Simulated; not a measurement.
## Y (P6_3/mmc, 2 atoms in the cell): energy less the reference against volume, fitted and tested on a withheld row

System: Y (P6_3/mmc, 2 atoms in the cell), 2 Y in the cell. From the study “Phonons of Y (P6_3/mmc, 2 atoms in the cell) against volume”.

Method: DFT LDA, scalar-relativistic, plane waves, PAW; PAW set soft_1. Settings shared by all rows: cutoff 420 eV, 15×15×8 k-mesh. The PAW files were made for PBE; the program adapts parts of them to the functional of the run, but their partial waves stay those of PBE, an approximation that was not tested in this session. Only the zone centre was solved, so an instability at another wavevector cannot show here.

Each row is one cell with its response, relaxed at fixed volume as far as symmetry leaves anything free; energies are extrapolated to zero smearing, and E0 is that at rest; shape and atoms are relaxed in each cell where symmetry leaves them free; all runs use 15×15×8 k points and Methfessel-Paxton smearing of 0.2 eV.

Results; the value marked ? is withheld:

```csv
volume (Å³/atom),energy less the reference (meV/atom)
26.923,47.50
27.521,29.52
28.12,16.13
28.718,6.96
29.316,1.68
29.615,0.41
29.915,0.00
30.513,1.65
31.111,?
31.71,13.99
```

Q: What energy less the reference should the row at volume = 31.111 Å³/atom hold? Fit a suitable law to the other rows.

**Law.** Energy against volume follows the Birch–Murnaghan form, which is a polynomial in the Eulerian strain: third order, a cubic in t = (V/29.615)^(−2/3) − 1. In symbols, E = c0 + c1 t + c2 t² + c3 t³, with energy less the reference in meV/atom.

**Fit.** Least squares on 9 rows gives c0 = 0.40657, c1 = 123.624, c2 = 9392.54 and c3 = -5090.69.

```csv
volume (Å³/atom),t,computed,fit,computed − fit
26.923,0.065595,47.50,47.492,0.008
27.521,0.050102,29.52,29.538,-0.018
28.12,0.035136,16.13,16.125,0.005
28.718,0.020716,6.96,6.953,0.007
29.316,0.006788,1.68,1.677,0.003
29.615,0,0.41,0.407,0.003
29.915,-0.0066968,0.00,0.001,-0.001
30.513,-0.019718,1.65,1.660,-0.010
31.71,-0.044545,13.99,13.987,0.003
```

The slope vanishes at t = -0.006546, so the minimum lies at V = 29.615 × (1 + t)^(−3/2) = 29.91 Å³/atom. There B = V d²E/dV² = (4/9)(1 + t)² (d²E/dt²) / V = 44.6 GPa.

**Prediction.** At volume = 31.111 Å³/atom, t = -0.03232, so the law predicts 6.394 meV/atom. The computed value is 6.38 meV/atom, 0.014 below the prediction. The row lies between fitted rows, so this is an interpolation. The miss is 1.8 times the rms residual of the fit, 0.008.

Measured cost of this study's runs, whether or not they are used above (LDA, Y, 2 atoms, k-mesh 15×15×8, cutoff 420 eV), all on 4 threads of Intel Xeon at 2.80GHz (Skylake/Cascade Lake), shared host:

| run | runs | wall time |
| --- | --- | --- |
| cell relaxation | 12 | 2.8 to 5.5 s each |
| DFPT phonons | 10 | 12 to 16 s each |

[Logs are printed without paths, hosts, clocks, repeated set-up lines and the standing remarks that a program may print on its own settings, such as how far it seeks lower states.]

[Hosts, paths, dates, database ids (printed as entryN), source tags and the programs' standing remarks are cut or masked in the printed files.]
